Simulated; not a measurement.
# SnS2 (model structure): what the settings do to the optical spectrum, part 2 of 2

Aim: to see which settings the spectrum of SnS2 (model structure) depends on, and what each costs. The cell was made here by substitution or stacking, whether or not such a phase is known.

DFT, PBE, plane-wave PAW, default files, scalar-relativistic, independent-particle optical response without local fields.

So far. Step 4 (Functional LDA): The static polarisability goes from 3.68 to 3.98 Å, the least direct gap goes from 1.82 to 1.65 eV, the onset goes from 2.09 to 1.89 eV and the strongest peak goes from 5.11 to 4.91 eV, at about the same cost. Step 5 (Coarser mesh, 9×9×1): The static polarisability stays at 3.68 Å, the least direct gap goes from 1.82 to 1.85 eV, the onset stays at 2.09 eV and the strongest peak stays at 5.11 eV, in 65 % of the base run's time.

### Step 7. Biaxial strain, x +4.0 %, y +4.0 % (continued)

The absorbance of the free sheet has structure finer than the step of the table below, so its rows give means over 0.5 eV, whole bins alone (the curve runs from 0 to 20 eV). Peaks (eV: height): base run 3.95: 20.2, 5.10: 23.3, 6.50: 16.8, 8.90: 13.3; biaxial strain, x +4.0 %, y +4.0 % 3.60: 16.7, 4.95: 22.1, 6.30: 15.8, 8.70: 12.2.

The runs together. Absorbance of the free sheet against photon energy; means over each step:

```csv
photon energy (eV),base run (%),"biaxial strain, x +4.0 %, y +4.0 % (%)"
1.0,0,0
1.5,0.00358,0.0607
2.0,0.359,1.15
2.5,1.37,4.09
3.0,4.31,4.35
3.5,6.04,13.0
4.0,16.9,12.0
4.5,12.1,12.9
5.0,18.9,20.1
5.5,17.5,14.0
6.0,13.5,11.4
6.5,15.9,14.3
7.0,13.0,7.34
7.5,7.18,3.82
8.0,5.93,4.24
8.5,8.52,9.11
9.0,12.1,10.7
9.5,9.06,9.11
10.0,7.81,6.45
10.5,5.35,4.76
11.0,4.64,4.91
11.5,5.13,4.83
12.0,4.63,4.24
12.5,4.30,4.14
13.0,4.10,4.03
13.5,3.52,3.12
14.0,2.99,2.71
14.5,2.44,2.61
15.0,2.35,2.45
15.5,2.32,1.78
16.0,1.75,1.51
16.5,1.43,1.69
17.0,1.46,1.88
17.5,1.59,1.46
18.0,1.42,1.47
18.5,1.30,1.11
19.0,0.980,1.31
19.5,0.956,0.999
```

The static polarisability goes from 3.68 to 3.93 Å, the least direct gap goes from 1.82 to 1.65 eV, the onset goes from 2.09 to 1.82 eV and the strongest peak goes from 5.11 to 4.93 eV, at about the same cost.

### Step 8. Line width, 0.3 eV

The broadening is typed; it stands in for lifetimes and for the finite mesh, and it sets peak heights.

input.yaml

```yaml
crystal:
  lattice:
    - [3.7006189972, 3.3e-09, 0.0]
    - [-1.8503095014, 3.2048300596, 0.0]
    - [0.0, 0.0, 17.96]
  atoms:
    - { symbol: Sn, position: [0.0, 0.0, 0.5] }
    - { symbol: S, position: [0.3333333333, 0.6666666667, 0.4176662283] }
    - { symbol: S, position: [0.6666666667, 0.3333333333, 0.5823337717] }
kpoints:
  mp_grid: { grid: [8, 8, 1] }
scf:
  occupations: { method: fixed }
hamiltonian:
  xc: pbe
  pseudopotentials: { kind: paw }
output:
  optics:
    e_range: [0, 20]
    de: 0.05
    sigma: 0.3
    nscf_kmesh: { grid: [15, 15, 1] }
    bands: { spectra_wanted_up_to: 20 }
```

Command:

```console
$ dft run input.yaml --threads 4 --pin off --max-ram 8192MiB --backend cpu --events-out ev --progress --plain --runs-dir out
```

Numbers of over 12 decimals in the logs are rounded to 6 here.

Output:

```text
[...]
Crystal: 3 atoms, lattice volume = 213.003 Å³
Basis set: ecut = 420 eV, 4177 PW (Γ)
Bands: 17, of which v1, the nominal top of the filled ones, is band 13 counted from 1 (12 counted from 0)
[...]
k-points: 10 of 64
[...]
SCF 1 converged in 9 iterations: F = -7829.477458 eV  dr2 = 5.08e-12
[...]
SCF converged after 9 iterations
Free energy (F): -7829.477458 eV
[...]
Fermi energy:    -2.635284 eV
[...]
(head of the table of spectra)
# eps_inf(xx yy zz) = 3.577997 3.577997 2.882116
# eps_inf_bands = all
# eps_inf_summed_bands(xx yy zz) = 3.560929 3.560929 2.864792
# eps_inf_completed(xx yy zz) = 3.577997 3.577997 2.882116
# k_sum = mesh_cells
# eps2_relative_error = 0.0005
# eps_inf_relative_error = 0.0040
# f_sum_n_eff(xx yy zz) = 18.389511 18.389511 18.297597 of n_electrons = 26.000000
# f_sum_n_eff_momentum_only(xx yy zz) = 18.464090 18.464090 18.458066
# n_bands = 80
# n_bands_set_by = photon_energy
# valid_up_to_ev = 26.041771
# evaluated_top_ev = 52.400000
# all_electron_strengths = true
# band_completion = completed
# lanczos_steps = 5
# wanted_up_to_ev = 20.000000
# change_inside_cells = 0.0005 (estimated)
```

It took 18 s on 4 threads of Arm Neoverse V2, shared host; peak memory 1 GiB; 69 s of CPU time.

This step gave:

- static polarisability along x: 3.685 Å
- onset (0.5 % absorbance, or the direct gap if higher): 2.096 eV
- strongest absorbance peak: 5.175 eV
- peak absorbance: 20.10 %
- least direct gap on the mesh: 1.823 eV
- bands summed: 80
- spectra valid up to: 26.04 eV
- program's estimate of the k-sum error in Im epsilon: 0.05 %
- electrons in the f-sum: 18.39

The absorbance of the free sheet has structure finer than the step of the table below, so its rows give means over 1 eV, whole bins alone (the curve runs from 0 to 20 eV). Peaks (eV: height): base run 4.0: 20.2, 5.1: 23.3, 6.5: 16.8, 8.9: 13.3; line width, 0.3 eV 4.0: 16.4, 5.2: 20.1, 8.9: 12.0.

The runs together. The absorbance of the free sheet by photon energy; means over each step:

```csv
photon energy (eV),base run (%),"line width, 0.3 eV (%)"
1,0,7.5e-4
2,0.427,0.464
3,3.89,3.95
4,13.1,13.2
5,17.1,17.0
6,14.8,15.0
7,12.5,12.5
8,6.44,6.70
9,10.9,10.7
10,7.45,7.50
11,4.86,4.91
12,4.64,4.66
13,4.06,4.04
14,2.99,2.99
15,2.36,2.36
16,1.80,1.81
17,1.48,1.48
18,1.43,1.43
19,1.06,1.06
```

The static polarisability stays at 3.68 Å, the least direct gap stays at 1.82 eV, the onset goes from 2.09 to 2.10 eV and the strongest peak goes from 5.11 to 5.18 eV, at about the same cost.

### Step 9. Runs side by side

Missteps, static runs and runs along another axis are left out of this table.

Times are for 4 threads of Arm Neoverse V2, shared host. Results by setting:

```csv
no.,run,static polarisability along x (Å),"onset (0.5 % absorbance, or the direct gap if higher) (eV)",least direct gap on the mesh (eV),strongest absorbance peak (eV),time,memory (GiB)
1,spectrum,3.678,2.085,1.823,5.108,18 s,1.1
2,functional LDA,3.981,1.892,1.651,4.914,18 s,1.1
3,"coarser mesh, 9×9×1",3.678,2.085,1.853,5.109,11 s,0.82
4,"biaxial strain, x +4.0 %, y +4.0 %",3.926,1.823,1.653,4.933,20 s,1.1
5,"line width, 0.3 eV",3.685,2.096,1.823,5.175,18 s,1.0
```

### Step 10. Outcome

```yaml
static_polarisability_along_x: 3.68 Å
onset_0p5_absorbance_or_the_direct_gap_if_higher: 2.09 eV
strongest_absorbance_peak: 5.11 eV
peak_absorbance: 23.3 %
```

What this shows: The static polarisability, missteps apart, moves most in “functional LDA” (+8 %) and “biaxial strain, x +4.0 %, y +4.0 %” (+7 %). It changes by under 1 % in “line width, 0.3 eV” and “coarser mesh, 9×9×1”. In the base run the highest peak of the absorbance is 23.3 % of normally incident light, at 5.11 eV (E ∥ x, up to 20 eV). Across the runs of step 9 the static polarisability along x runs from 3.68 Å (coarser mesh, 9×9×1) to 3.98 Å (functional LDA), while the wall time spans a factor of 1.8. Excitons and phonon-assisted transitions are missing, and so are local fields; PBE gaps are as a rule too small, which pulls the onset down and the polarisability up. In the base run ε includes the program's bounded estimate of what the bands above those summed add. Spin-orbit coupling is left out although heavy atoms are present. In the base run the cell is 18.0 Å high, and the in-plane polarisability is (ε − 1) times that height over 4π; a run in another cell uses its own height.

[Logs are printed without paths, hosts, clocks, repeated set-up lines and the standing remarks that a program may print on its own settings, such as how far it seeks lower states.]

[Hosts, paths, dates, database ids (printed as entryN), source tags and the programs' standing remarks are cut or masked in the printed files.]
